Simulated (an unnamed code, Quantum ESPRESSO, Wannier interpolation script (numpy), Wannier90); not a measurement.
# Spin Hall response of TaSe2, part 2 of 2

How well does TaSe2 turn a charge current into a spin current?

Quantum ESPRESSO and Wannier90; PBE, plane waves, spinors with spin–orbit coupling; Wannier interpolation.

So far. Step 2 (The state with spin–orbit coupling): The run, held to time reversal, converged; its Fermi energy lies at 11.08 eV on this program's zero.

### Step 7. Check of the interpolation

Level of this step: PBE plane-wave DFT on spinors with spin-orbit coupling, PseudoDojo norm-conserving fully relativistic potentials; Wannier interpolation (Wannier90).

Before any sum the model is held against the path.

File w.win:

```
(the same file with)
geninterp = true
```

Run with:

```console
$ OMP_NUM_THREADS=1 postw90.x w > geninterp.out
```

The log of the run:

```text
[excerpt: banners, tables of k-points and intermediate centres left out]
                                    SYSTEM
                                    ------
                              Lattice Vectors (Ang)
                    a_1     3.509848   0.000000   0.000000
                    a_2    -1.754924   3.039617   0.000000
                    a_3     0.000000   0.000000   6.599599
                   Unit Cell Volume:      70.40844  (Ang^3)
                        Reciprocal-Space Vectors (Ang^-1)
                    b_1     1.790159   1.033549  -0.000000
                    b_2     0.000000   2.067098   0.000000
                    b_3     0.000000  -0.000000   0.952056
 *----------------------------------------------------------------------------*
 |   Site       Fractional Coordinate          Cartesian Coordinate (Ang)     |
 +----------------------------------------------------------------------------+
 | ta   1   0.00000   0.00000   0.00000   |    0.00000   0.00000   0.00000    |
 | se   1   0.66667   0.33333   0.75339   |    1.75492   1.01321   4.97209    |
 | se   2   0.33333   0.66667   0.24661   |   -0.00000   2.02641   1.62751    |
 *----------------------------------------------------------------------------*
 *-------------------------------- POSTW90 -----------------------------------*
 |  Number of Wannier Functions               :                28             |
 |  Number of electrons per state             :                 1             |
 |  Scissor shift applied to conduction bands :             0.000             |
 |  Number of valence bands                   :       not defined             |
 |  Fermi energy (eV)                         :             0.000             |
 |  Output verbosity (1=low, 5=high)          :                 1             |
[... cut ...]
 *----------------------------------------------------------------------------*
 *----------------------------------------------------------------------------*
 *------------------------Generic Band Interpolation--------------------------*
 |  Compute Properties at given k-points      :                 T             |
 |  Calculate band gradients                  :                 F             |
 |  Write data into a single file             :                 T             |
 *----------------------------------------------------------------------------*
 *---------------------------------- K-MESH ----------------------------------*
 +----------------------------------------------------------------------------+
 |                    Distance to Nearest-Neighbour Shells                    |
 |                    ------------------------------------                    |
 |          Shell             Distance (Ang^-1)          Multiplicity         |
 |          -----             -----------------          ------------         |
 +----------------------------------------------------------------------------+
 | The b-vectors are chosen automatically                                     |
 | The following shells are used:                       1,  2                 |
 +----------------------------------------------------------------------------+
 |                        Shell   # Nearest-Neighbours                        |
 |                        -----   --------------------                        |
 |                          1               2                                 |
 |                          2               6                                 |
 +----------------------------------------------------------------------------+
 | Completeness relation is fully satisfied [Eq. (B1), PRB 56, 12847 (1997)]  |
 +----------------------------------------------------------------------------+
 |                  b_k Vectors (Ang^-1) and Weights (Ang^2)                  |
 |                  ----------------------------------------                  |
 |            No.         b_k(x)      b_k(y)      b_k(z)        w_b           |
 |            ---        --------------------------------     --------        |
 +----------------------------------------------------------------------------+
 |                           b_k Directions (Ang^-1)                          |
 |                           -----------------------                          |
 |            No.           x           y           z                         |
 |            ---        --------------------------------                     |
 +----------------------------------------------------------------------------+
 Reading restart information from file w.chk :
 written on   at 20:42:43 ... done
 *---------------------------------------------------------------------------*
 |                      Generic Band Interpolation routines                  |
 *---------------------------------------------------------------------------*
 |                                All done.                                  |
 *---------------------------------------------------------------------------*
 *===========================================================================*
 *===========================================================================*
 All done: postw90 exiting
```

Hardware: 1 MPI rank of Arm Neoverse V2, shared host.

Wannier model against the run's bands. The electronic bands at the labelled points (eV, zero at the Fermi level; # counts the bands kept):

```csv
point,#9,#10,#11,#12,#13,#14,#15,#16
Γ,-0.30,-0.30,-0.15,-0.15,0.02,0.02,0.18,0.18
halfway,-1.78,-1.78,-1.48,-1.48,-0.47,-0.47,1.30,1.30
M,-2.99,-2.99,-1.64,-1.64,-0.85,-0.85,1.97,1.97
halfway,-3.40,-3.40,-2.80,-2.80,0.37,0.37,1.90,1.90
K,-3.43,-3.43,-3.11,-3.11,1.28,1.28,1.69,1.69
halfway,-2.79,-2.79,-1.65,-1.65,0.13,0.13,1.09,1.09
Γ,-0.30,-0.30,-0.15,-0.15,0.02,0.02,0.18,0.18
halfway,-0.40,-0.40,-0.02,-0.02,0.07,0.07,0.17,0.17
A,-0.44,-0.44,-0.07,-0.07,0.09,0.09,0.17,0.17
halfway,-2.25,-2.25,-1.54,-1.54,-0.40,-0.40,1.57,1.57
L,-2.18,-2.18,-1.42,-1.42,-1.16,-1.16,1.95,1.95
```

The same for DFT:

```csv
point,#9,#10,#11,#12,#13,#14,#15,#16
Γ,-0.30,-0.30,-0.15,-0.15,0.02,0.02,0.18,0.18
M,-3.09,-3.09,-1.67,-1.67,-0.85,-0.85,2.04,2.04
K,-3.38,-3.38,-3.11,-3.11,1.21,1.21,1.63,1.63
Γ,-0.30,-0.30,-0.15,-0.15,0.02,0.02,0.18,0.18
A,-0.44,-0.44,-0.07,-0.07,0.09,0.09,0.17,0.17
L,-2.27,-2.27,-1.44,-1.44,-1.14,-1.14,2.04,2.04
```

This step gave:

- miss along the path near the Fermi energy, r.m.s.: 0.0178 eV
- miss along the path near the Fermi energy, largest: 0.0741 eV

### Step 8. Sums over the zone

Now the model is summed over the zone. Several meshes show the convergence; the finer ones use the symmetry of the state to skip equivalent points.

A script takes Wannier90's subspace and gauge as they are, with no iterations of its own, and reads the exact spin matrices. Pairs of states closer than 0.02 eV are damped in the spin and orbital sums (the key broadening serves the optics alone). Meshes are rounded to multiples of the Wannier mesh, and the results are averaged over the point group, which imposes its zeros and equalities. 

File berry.in:

```
seed = w
model = wannier90
reduce_mesh = true
fermi_energy = 11.07779
temperature = 300
threads = 4
electrons = 17
meshes = 30 30 18  65 65 39  95 95 57
outer_window = -3.81 23.23
frozen_window = -3.81 14.08
broadening = 0.05
```

Run with:

```console
$ python berry.py berry.in
```

The log of the run:

```text
Wannier interpolation of Berry-phase quantities

 bands 44, functions 28, k-points 75 (5 5 3), neighbours 8
 states in the outer window: 38 to 42; frozen: 22 to 24
 subspace: Omega_I = 40.5762 A^2 [...]; least singular value of the projections 2.49e-01; [...]; share on the trial orbitals 0.9740
 total spread 51.7319 A^2
   n      centre (A)                     spread (A^2)
   1    0.0000    0.0000    0.0000     3.5431
   2    0.0000    0.0000    0.0000     3.5431
   3    0.0000    0.0000    0.0000     1.9259
   4    0.0000    0.0000    0.0000     1.9259
   5    0.0000    0.0000    0.0000     1.6300
   6    0.0000    0.0000    0.0000     1.6300
[...]
sums are averaged over 24 operations of the point group (12 with time reversal)
 Fermi level of the model for 17 electrons at 300 K: 11.1040 eV (+26 meV from the typed one)
 model ready after 4 s

 anomalous Hall conductivity at the Fermi level (S/cm)
   mesh            T = 0: yz          zx          xy    |  T: yz          zx          xy       seconds   points summed
   30   30   18          0.0         0.0         0.0  |         0.0         0.0         0.0       5.6     16200
   65   65   39          0.0         0.0         0.0  |         0.0         0.0         0.0       6.0     17325
   95   95   57          0.0         0.0         0.0  |         0.0         0.0         0.0      16.9     50250
 mesh 30 30 18: spin Hall z:xy x:yz y:zx    -218.3     -71.7     -70.4; orbital      -3.1     247.3     117.0; Nernst   0.000   0.000   0.000
 mesh 65 65 39: spin Hall z:xy x:yz y:zx    -145.9     -71.4     -71.7; orbital       5.6     247.4       0.7; Nernst   0.000   0.000   0.000
 mesh 95 95 57: spin Hall z:xy x:yz y:zx    -169.6     -71.5     -71.3; orbital       2.5     247.4      37.3; Nernst   0.000   0.000   0.000
 largest part removed by the averaging on the shifted mesh 30 30 18 (noise of model and mesh): ahc 0, shc 7, ohc 46

 at the Fermi level, T = 300 K: states below 17.000, density of states 1.820 /eV a cell
[...]
plasma energies xx yy zz (eV):    4.898    4.898    1.791
[...]
spin Hall conductivity ((hbar/e) S/cm); rows current, columns field
   x         4.7        0.0        0.0
             0.0       -4.7      -71.5
             0.0       71.3        0.0
   y         0.0       -4.7       71.5
            -4.7        0.0        0.0
           -71.3        0.0        0.0
   z         0.0     -169.6        0.0
           169.6        0.0        0.0
             0.0        0.0        0.0
 orbital (atom-centred) Hall conductivity ((hbar/e) S/cm); rows current, columns field
   x      -347.5        0.0        0.0
             0.0      347.5      247.4
             0.0      -37.3        0.0
   y         0.0      347.5     -247.4
           347.5        0.0        0.0
            37.3        0.0        0.0
   z         0.0        2.5        0.0
            -2.5        0.0        0.0
             0.0        0.0        0.0
[...]
done after 33 s
```

Run time: 33 s. Hardware: 4 threads; peak memory 0.3 GiB.

Counting electrons on the dense mesh moves the Fermi energy by +26 meV from the typed one; the mesh and smearing of the self-consistent run and the miss of the model all enter. All sums of the script use the moved value.

The model follows the run's bands within 1.5 eV of the Fermi energy to 18 meV r.m.s. and 74 meV at worst, inside the 50 and 400 meV that were set as limits.

On the meshes from coarse to fine the spin Hall component z:xy at 300 K reads -218, -146 and -170 (hbar/e) S/cm. The last step changes it by about 14 %, so the sum is not converged.

T = 300 K, mesh [95, 95, 57]. The spin Hall conductivity by shift of the Fermi energy, zero at the neutral filling; values in (hbar/e) S/cm:

```csv
shift of the Fermi energy (eV),z:xy,x:yz,y:zx
-1.50,152,16.9,-8.4
-1.40,166,24.3,-2
-1.35,163,20.6,-5.1
-1.25,155,9.5,-11.7
-1.20,151,2.5,-15.1
-1.10,132,-18.2,-27.1
-1.00,110,-35.9,-36.4
-0.95,102,-41.3,-38.6
-0.85,84.6,-46.2,-39.5
-0.75,65.6,-47.5,-38.6
-0.70,53,-48,-38.4
-0.60,13.6,-48.8,-38.3
-0.55,-15.6,-49,-38.4
-0.45,-93.7,-49,-38.9
-0.35,-167,-48.1,-39.6
-0.30,-194,-48.7,-41
-0.20,-227,-53.2,-46.6
-0.10,-217,-59.5,-54.5
-0.05,-194,-64.5,-61.3
0.00,-170,-71.5,-71.3
0.05,-183,-76.9,-79.1
0.10,-217,-78.4,-82.1
0.20,-94.3,-65.1,-67.1
0.30,-20.7,-44,-39.7
0.35,-87.7,-38.7,-34.9
0.45,-194,-33.1,-33.4
0.55,-235,-29.7,-35
0.60,-239,-27.9,-35.8
0.70,-226,-26.3,-39.5
0.75,-206,-29.5,-45.6
0.85,-197,-36.7,-59
0.95,-235,-55.5,-77
1.00,-256,-68.9,-87.1
1.10,-278,-92.6,-104
1.20,-260,-109,-120
1.25,-202,-115,-125
1.35,-149,-119,-124
1.40,-165,-119,-120
1.50,-202,-115,-107
```

### Step 9. Spin Hall conductivity by postw90

postw90 gives one component by its own formula, as a check of size and sign.

File w.win:

```
(the same file with)
berry = true
berry_task = shc
shc_method = qiao
berry_kmesh = 25 25 15
shc_alpha = 1
shc_beta = 2
shc_gamma = 3
kubo_adpt_smr = false
kubo_smr_fixed_en_width = 0.1
fermi_energy_min = 10.0778
fermi_energy_max = 12.0778
fermi_energy_step = 0.1
```

Run with:

```console
$ OMP_NUM_THREADS=1 mpirun -n 4 postw90.x w > shc.out
```

The log of the run:

```text
[excerpt: banners, tables of k-points and intermediate centres left out]
                                    SYSTEM
                                    ------
                              Lattice Vectors (Ang)
                    a_1     3.509848   0.000000   0.000000
                    a_2    -1.754924   3.039617   0.000000
                    a_3     0.000000   0.000000   6.599599
                   Unit Cell Volume:      70.40844  (Ang^3)
                        Reciprocal-Space Vectors (Ang^-1)
                    b_1     1.790159   1.033549  -0.000000
                    b_2     0.000000   2.067098   0.000000
                    b_3     0.000000  -0.000000   0.952056
 *----------------------------------------------------------------------------*
 |   Site       Fractional Coordinate          Cartesian Coordinate (Ang)     |
 +----------------------------------------------------------------------------+
 | ta   1   0.00000   0.00000   0.00000   |    0.00000   0.00000   0.00000    |
 | se   1   0.66667   0.33333   0.75339   |    1.75492   1.01321   4.97209    |
 | se   2   0.33333   0.66667   0.24661   |   -0.00000   2.02641   1.62751    |
 *----------------------------------------------------------------------------*
 *-------------------------------- POSTW90 -----------------------------------*
 |  Number of Wannier Functions               :                28             |
 |  Number of electrons per state             :                 1             |
 |  Scissor shift applied to conduction bands :             0.000             |
 |  Number of valence bands                   :       not defined             |
 |  Fermi energy     :      21 steps from   10.078 to   12.078 eV             |
 |  Output verbosity (1=low, 5=high)          :                 1             |
[... cut ...]
 +----------------------------------------------------------------------------+
 | Completeness relation is fully satisfied [Eq. (B1), PRB 56, 12847 (1997)]  |
 +----------------------------------------------------------------------------+
 |                  b_k Vectors (Ang^-1) and Weights (Ang^2)                  |
 |                  ----------------------------------------                  |
 |            No.         b_k(x)      b_k(y)      b_k(z)        w_b           |
 |            ---        --------------------------------     --------        |
 +----------------------------------------------------------------------------+
 |                           b_k Directions (Ang^-1)                          |
 |                           -----------------------                          |
 |            No.           x           y           z                         |
 |            ---        --------------------------------                     |
 +----------------------------------------------------------------------------+
 Reading restart information from file w.chk :
 written on   at 20:42:43 ... done
 Reading overlaps from w.mmn in get_AA_R
 Reading spin matrices from w.spn in get_SS_R : Created
 Reading spin matrices from w.spn in get_SHC_R : Created
 Reading overlaps from w.mmn in get_SHC_R
 Properties calculated in module  b e r r y
   * Spin Hall Conductivity
     Qiao's SHC (Phys.Rev.B 98.214402)
     Fermi energy scan
 Calculation started
 Interpolation grid: 25 25 15
 Using fixed smearing
       fixed smearing width    0.100 eV
 Output data files related to Spin Hall conductivity:
   * w-shc-fermiscan.dat
 All done: postw90 exiting
```

The job ended (4 MPI ranks).

T = 0 K, mesh [25, 25, 15]. The spin Hall conductivity, z:xy by shift of the Fermi energy, zero at the Fermi energy typed for the model:

```csv
shift of the Fermi energy (eV),"spin Hall conductivity, z:xy ((hbar/e) S/cm)"
-1.000,134
-0.900,80.4
-0.800,55.3
-0.700,9.4
-0.600,-45.6
-0.500,-28.4
-0.400,-49.6
-0.300,-237
-0.200,-238
-0.100,-250
0.000,-15.9
0.100,-253
0.200,-202
0.300,-41.9
0.400,-152
0.500,-216
0.600,-245
0.700,-237
0.800,-187
0.900,-174
1.000,-220
```

The scan is centred on the Fermi energy typed for the model. At zero temperature and on this coarse mesh it is a rough check: at zero shift it gives -15.9, and the dense sum at 300 K gave -170 for this component, at a Fermi energy moved by +26 meV. The two also damp close pairs of states differently (0.1 and 0.02 eV), which matters where spin–orbit splittings are that small.

### Step 10. Results

| Property | Result |
| --- | --- |
| spin Hall conductivity z:xy (spin:current,field) at 300 K | -170 (hbar/e) S/cm |
| Wannier functions | 28, miss along the path 18 meV r.m.s. near the Fermi energy |

The spin Hall conductivity z:xy is -170 (hbar/e) S/cm (in doubt, see below). In doubt: the spin Hall value (not converged in the mesh). Only the intrinsic part is computed; wherever there are carriers, scattering adds side-jump and skew parts of either sign. The cell comes from a database of computed structures and need not be a phase that has been made.

[Logs and program files are shortened in this print: banners, set-up blocks, solver, clock and traceback lines can be left out without a mark of their own.]

[Logs are printed without paths, hosts, clocks, repeated set-up lines and the standing remarks that a program may print on its own settings, such as how far it seeks lower states.]

[Hosts, paths, dates, database ids (printed as entryN), source tags and the programs' standing remarks are cut or masked in the printed files.]

[Where a cell is said to come from a database of computed structures, the database is the Materials Project.]

[Lattice constants of own cells that a recipe calls measured were typed without a cited source.]

[This study's Quantum ESPRESSO runs used version 7.5.]
